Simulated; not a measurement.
# The self-interstitial B_i (4-fold void) in BP (F-43m) at charge 0, part 2 of 2

One charge state (0) of a self-interstitial in BP (F-43m), run in a cell of 54 host atoms with 1 B put in.

Plane-wave PAW DFT, r2SCAN; relaxation and single points of a defect supercell.

So far: The starting structure; Relaxation, r2SCAN.

### 3. Single point on the relaxed structure

Level of this step: plane-wave PAW DFT, r2SCAN; single point of a neutral defect supercell on the structure relaxed with r2SCAN; PAW set soft_1.

This run also reports how far each state near the gap is spread, and the spin density at the nuclei.

q0_M1.point/input.yaml

```yaml
crystal:
  checkpoint: "../q0_M1.relax.run"
  host: checkpoint
basis:
  ecutwfc: 500
  xc_grid: 2
hamiltonian:
  xc: r2scan
  pseudopotentials: { kind: paw, paw: { folder: soft_1 } }
kpoints:
  mp_grid: { grid: [2, 2, 2], shift: [0.5, 0.5, 0.5] }
magnetization:
  spin_polarized: true
  initial_magnetization: 1
  spin_locking: { lock_magnetization: hard }
scf:
  occupations: { method: fixed }
  max_iter: 100
output:
  forces: true
  eigenvalues: true
  charged_corrections:
    epsilon: 9.31
    static_epsilon: 9.42
    defect_position: [0.75, 0.083333, 0.75]
  eigenstates: { localisation: true }
  populations: true
  efg: {}
checkpoint:
  read: "../q0_M1.relax.run"
  write: "../q0_M1.point.run"
  compress: false
  write_wavefunctions: false
  write_every: 100000
```

The run is started by

```bash
dft run input.yaml --threads 4 --pin off --max-ram 7536MiB --backend cpu --events-out ev --progress --plain --runs-dir out
```

Numbers of over 12 decimals in the logs are rounded to 6 here.

Log:

```text
[...]
Warning: the atoms were moved onto the symmetric positions of the space group found under crystal.symmetry.tolerance 1.0e-5 (fractional; [...]
[...]
Warning: checkpoint.read: the run can stay near the saved state's solution: 32 site(s) moved relative to the saved geometry (max |Δs| = 5.413e-6 fractional); [...]
crystal.checkpoint: the structure is that of <dir>, a `relax` run, at its step 11: its result, under r2scan at a charge of 0 e; 55 atoms read, 0 with a starting moment; crystal.structure_sha256 for this input is
[...]
Crystal: 55 atoms, lattice volume = 630.129 Å³
Basis set: ecut = 500 eV, 16049 PW (Γ), exchange–correlation on 144×144×144 points (8 copies of the dense FFT grid, shifted against one another)
Bands: 165, of which v1, the nominal top of the filled ones, is band 110 counted from 1 (109 counted from 0)
Symmetry: 2 space group operations
[...]
k-points: 3 of 8 (time reversal used)
[...]
Starting moments: Σ|m| = 1 μB on 55 of 55 sites; this step starts from the density that it was given
[...]
SCF iter   1: F=—  HF=-24900.437406 eV  |F-HF|=—  |Δ(HF+E_count)|=         —  Δρ=4.92e-7 (↑4.51e-7 ↓4.92e-7)  dr2=6.72e-9  dr2_τ=5.72e-9  dr2_m=4.36e-10  M=1.000 μB ∫|m|=1.092 μB  β_m=1.20  ethr=1.36e-7  ⟨swp⟩=5.0  Hψ=6726  notcnv=0  defer=318
eigensolver tolerance schedule: the retry pair's looser diagonalisation over-reported the residual by 44226.17 of it (diagonalisation noise at an unbounded share of the residual, at the tolerance the schedule requests for it); [...]
[...]
SCF iter   2: F=—  HF=-24900.437196 eV  |F-HF|=—  |Δ(HF+E_count)|=   2.10e-4  Δρ=2.38e-7 (↑2.25e-7 ↓2.38e-7)  dr2=1.57e-9  dr2_τ=5.81e-11  dr2_m=7.63e-11  M=1.000 μB ∫|m|=1.092 μB  β_m=1.20  ethr=3.07e-12  ⟨swp⟩=15.7  Hψ=8983  notcnv=0  κ⁻¹=1.0e0(r=1)
SCF iter   3: F=-24900.437196 eV  HF=-24900.437196 eV  |F-HF|=9.09e-11  |Δ(HF+E_count)|=  3.49e-10  Δρ=1.61e-7 (↑1.56e-7 ↓1.61e-7)  dr2=7.36e-10  dr2_τ=3.50e-12  dr2_m=5.27e-12  M=1.000 μB ∫|m|=1.092 μB  ethr=1.00e-12  ⟨swp⟩=1.0  Hψ=2057  notcnv=0
SCF 1 converged in 3 iterations: F = -24900.437196 eV  dr2 = 7.36e-10
[...]
this state was not tested for a lower state beside it, because the mixer in use, unlike msr1, does not test its closes by its own steps (another_mixer; see scf.mixing.algorithm and scf.lower_state_search)
SCF converged after 3 iterations
Magnetization: 1.0000 μB (110.0000 up, 109.0000 down)
Absolute magnetization: 1.0951 μB (∫|ρ↑−ρ↓|, with the PAW one-centre terms)
[...]
Per-site moments (μB) at R_I (Å): [(0.00411141, 0.796558), (0.00497363, 0.808093), (0.00173805, 0.804688), [... 52 left out ...]
Free energy (F): -24900.437196 eV
[...]
Internal energy: -24900.437196 eV  (E = F + TS)
E sigma→0 (E₀):  -24900.437196 eV
Fermi energy:    10.438222 (↑ 10.601403, ↓ 9.938935) eV
[...]
--- Forces (eV/Å), atoms counted from 1 ---
  atom   1  B      0.00056285     0.00071020     0.00056285
  atom   2  P      0.00011491    -0.00056464     0.00011491
  [... 2 atoms left out ...]
  atom   5  B     -0.00121083    -0.00038572    -0.00081112
  [... 16 atoms left out ...]
  atom  22  P     -0.00040508     0.00004211    -0.00040508
  [... 1 atom left out ...]
  atom  24  P      0.00248219    -0.00256206    -0.00167343
  [... 11 atoms left out ...]
  atom  36  P     -0.00061954     0.00052331     0.00205546
  atom  37  B     -0.00081112    -0.00038572    -0.00121083
  [... 2 atoms left out ...]
  atom  40  P     -0.00167343    -0.00256206     0.00248219
  atom  41  B     -0.00032847    -0.00109119    -0.00032847
  [... 5 atoms left out ...]
  atom  47  B      0.00046715     0.00041284     0.00046715
  [... 4 atoms left out ...]
  atom  52  P      0.00205546     0.00052331    -0.00061954
  [... 2 atoms left out ...]
  atom  55  B      0.00044887     0.00029583     0.00044887
  max |Σ_I F_I| component: 3.30e-3 eV/Å
--- PAW observables at the nuclei: V_zz in 10²¹ V/m², potentials from the cell's mean, atoms counted from 1 ---
  [... 8 lines on atoms farther from the defect left out ...]
  atom   5  B  V_zz =    -0.533740   η = 0.5291   by run symmetry: allowed
            electrostatic potential = -325.342784 V   contact ρ = 485.106841 e/Å³   contact ρ_s (e/Å³): all electrons +0.139495, valence +0.125214
  [... 32 lines on atoms farther from the defect left out ...]
  atom  22  P  V_zz =    -0.382833   η = 0.9756   by run symmetry: allowed
[...]
atom  24  P  V_zz =    -4.520987   η = 0.0310   by run symmetry: allowed
[...]
atom  36  P  V_zz =    -0.384613   η = 0.9769   by run symmetry: allowed
[...]
atom  37  B  V_zz =    -0.533740   η = 0.5291   by run symmetry: allowed
[...]
atom  40  P  V_zz =    -4.520987   η = 0.0310   by run symmetry: allowed
[...]
atom  41  B  V_zz =    -0.034717   η = 0.0052   by run symmetry: allowed
[...]
atom  47  B  V_zz =    -0.534437   η = 0.5336   by run symmetry: allowed
[...]
atom  52  P  V_zz =    -0.384613   η = 0.9769   by run symmetry: allowed
[...]
atom  55  B  V_zz =    -3.249002   η = 0.0000   by run symmetry: allowed
[...]
--- Band table (eV; the first three rows and the last of 6) ---
[...]
[... further k-points left out ...]
--- Löwdin populations: 55 sites ---
  site symbol       q [e]    m [muB]
     0      B      3.6601     0.0108
     1      P      4.2940     0.0136
  [... 2 atoms left out ...]
     4      B      3.5114     0.0123
  [... 16 atoms left out ...]
    21      P      4.2877     0.0108
  [... 1 atom left out ...]
    23      P      4.1454     0.0476
  [... 11 atoms left out ...]
    35      P      4.2877     0.0108
    36      B      3.5114     0.0123
  [... 2 atoms left out ...]
    39      P      4.1454     0.0476
    40      B      3.6481     0.0069
  [... 5 atoms left out ...]
    46      B      3.5112     0.0123
  [... 4 atoms left out ...]
    51      P      4.2877     0.0108
  [... 2 atoms left out ...]
    54      B      3.4881     0.2277
  spilling = 0.009279 (of n_electrons = 219.000000)
```

It took 64 s on 4 threads of Intel Xeon Platinum 8375C at 2.90GHz (Ice Lake), shared host; peak memory 3 GiB; 3.9 min of CPU time.

From eigenstates.tsv, first k-point; energies on the run's zero. The participation number counts the atoms that a state is spread over, of 55; bands count from 0.

| spin | band | energy (eV) | occupation | participation | largest share on | share |
| --- | --- | --- | --- | --- | --- | --- |
| down | 103 | 8.127 | 1.00 | 53.4 | B41 | 0.03 |
| down | 104 | 8.127 | 1.00 | 53.4 | B41 | 0.03 |
| down | 105 | 8.244 | 1.00 | 52.8 | B33 | 0.03 |
| down | 106 | 9.093 | 1.00 | 53.8 | B41 | 0.02 |
| down | 107 | 9.094 | 1.00 | 53.8 | B41 | 0.02 |
| down | 108 | 9.807 | 1.00 | 9.7 | B55 | 0.30 |
| down | 109 | 10.275 | 0.00 | 17.3 | B55 | 0.18 |
| down | 110 | 10.948 | 0.00 | 44.5 | P24 | 0.05 |
| down | 111 | 10.948 | 0.00 | 44.5 | P54 | 0.06 |
| down | 112 | 11.400 | 0.00 | 45.3 | P54 | 0.04 |
| down | 113 | 11.400 | 0.00 | 45.3 | P24 | 0.04 |
| up | 104 | 8.117 | 1.00 | 53.3 | B41 | 0.03 |
| up | 105 | 8.214 | 1.00 | 52.6 | B33 | 0.03 |
| up | 106 | 9.081 | 1.00 | 53.7 | B41 | 0.02 |
| up | 107 | 9.082 | 1.00 | 53.7 | B41 | 0.02 |
| up | 108 | 9.593 | 1.00 | 8.2 | B55 | 0.33 |
| up | 109 | 9.940 | 1.00 | 16.7 | B55 | 0.18 |
| up | 110 | 10.883 | 0.00 | 41.7 | P24 | 0.06 |
| up | 111 | 10.884 | 0.00 | 41.8 | P54 | 0.07 |
| up | 112 | 11.344 | 0.00 | 43.9 | P54 | 0.04 |
| up | 113 | 11.344 | 0.00 | 43.9 | P28 | 0.04 |
| up | 114 | 11.570 | 0.00 | 47.4 | P2 | 0.04 |

Löwdin populations of the atoms near the centre, and their excess over far atoms of the same element, which can also hold differences between inequivalent host sites (the log counts sites from 0):

| atom | distance from the centre (Å) | electrons | excess |
| --- | --- | --- | --- |
| B55 | 0.93 | 3.488 | -0.151 |
| B47 | 1.90 | 3.511 | -0.127 |
| B5 | 1.91 | 3.511 | -0.127 |
| B37 | 1.91 | 3.511 | -0.127 |
| B41 | 2.01 | 3.648 | 0.009 |
| P22 | 2.30 | 4.288 | -0.004 |
| P52 | 2.30 | 4.288 | -0.004 |
| P36 | 2.31 | 4.288 | -0.004 |

The largest moments in the atoms' spheres: B55 0.11, P54 0.02, P24 0.02, P40 0.02, P16 0.02, P32 0.02 μB.

Isotropic hyperfine couplings from the contact spin densities (Fermi contact term with core polarisation, no dipolar part), the largest:

| atom | isotope | distance from the centre (Å) | contact spin density (e/Å³) | A (MHz) |
| --- | --- | --- | --- | --- |
| B55 | 11B | 0.93 | 2.21 | 470.7 |
| P54 | 31P | 2.34 | 1.02 | 275.0 |
| P24 | 31P | 2.34 | 1.02 | 274.9 |
| P40 | 31P | 2.34 | 1.02 | 274.9 |
| P16 | 31P | 3.92 | 0.685 | 183.8 |
| P32 | 31P | 3.92 | 0.685 | 183.8 |
| P28 | 31P | 3.91 | 0.684 | 183.5 |
| P48 | 31P | 3.94 | 0.210 | 56.3 |
| P6 | 31P | 3.94 | 0.210 | 56.3 |
| P38 | 31P | 3.93 | 0.210 | 56.3 |

From the caveats of place-levels on the r2SCAN run of this state at a 2×2×2 shifted mesh, each cut to its opening words:

- charge 0 (1 μB): its alignment with the host at atomic sites is doubtful: the mean over the far sites moves by -0.0711 eV from their farther parts to their nearer, more than [...]
- charge 0 (1 μB): flagged: stability check not made

### 4. Results

* charge: 0
* total moment: 1.00 μB, locked in the input
* energy gained in the first finished relaxation of this state as set up: 2.70 eV, from the start as set up
* largest displacement from the places given at the start: 0.93 Å
* neighbours of B55: B 1.85, B 1.85, B 1.85, P 1.94, P 1.94, P 1.94 Å
* states at the filling edge: highest filled above lowest empty

In words: At charge 0 the cell relaxes by 2.70 eV from its start (a figure that depends in part on that start) in its first finished relaxation; after the last one (r2SCAN) atoms stand up to 0.93 Å from the places given at the start. place-levels (r2SCAN) holds charge 0 at 1 μB, and puts (+1/0) at 0.55 eV above the valence top, with a gap of 1.41 eV. The energy fell by 2.701 eV from the randomly displaced start; against the sites as typed, B55 ends farthest off, by 0.93 Å, once the mean shift is taken out. B55 ends 0.93 Å from where it was put, so the defect's name tells the start alone. Under r2SCAN at a 2×2×2 shifted mesh, the highest filled level lies above the lowest empty one, over k-points or spin channels, which fixed occupations don't describe. Keep in mind: r2SCAN makes the gap too small and tends to spread out bound carriers.

[Logs are printed without paths, hosts, clocks, repeated set-up lines and the standing remarks that a program may print on its own settings, such as how far it seeks lower states.]

[Hosts, paths, dates, database ids (printed as entryN), source tags and the programs' standing remarks are cut or masked in the printed files.]

[A defect's name tells the site on which it was built; relaxed atoms can leave that site.]

[For some hosts the program warned that the k-mesh of the response run may be too coarse for force constants and the static dielectric constant; such warnings are not shown here.]
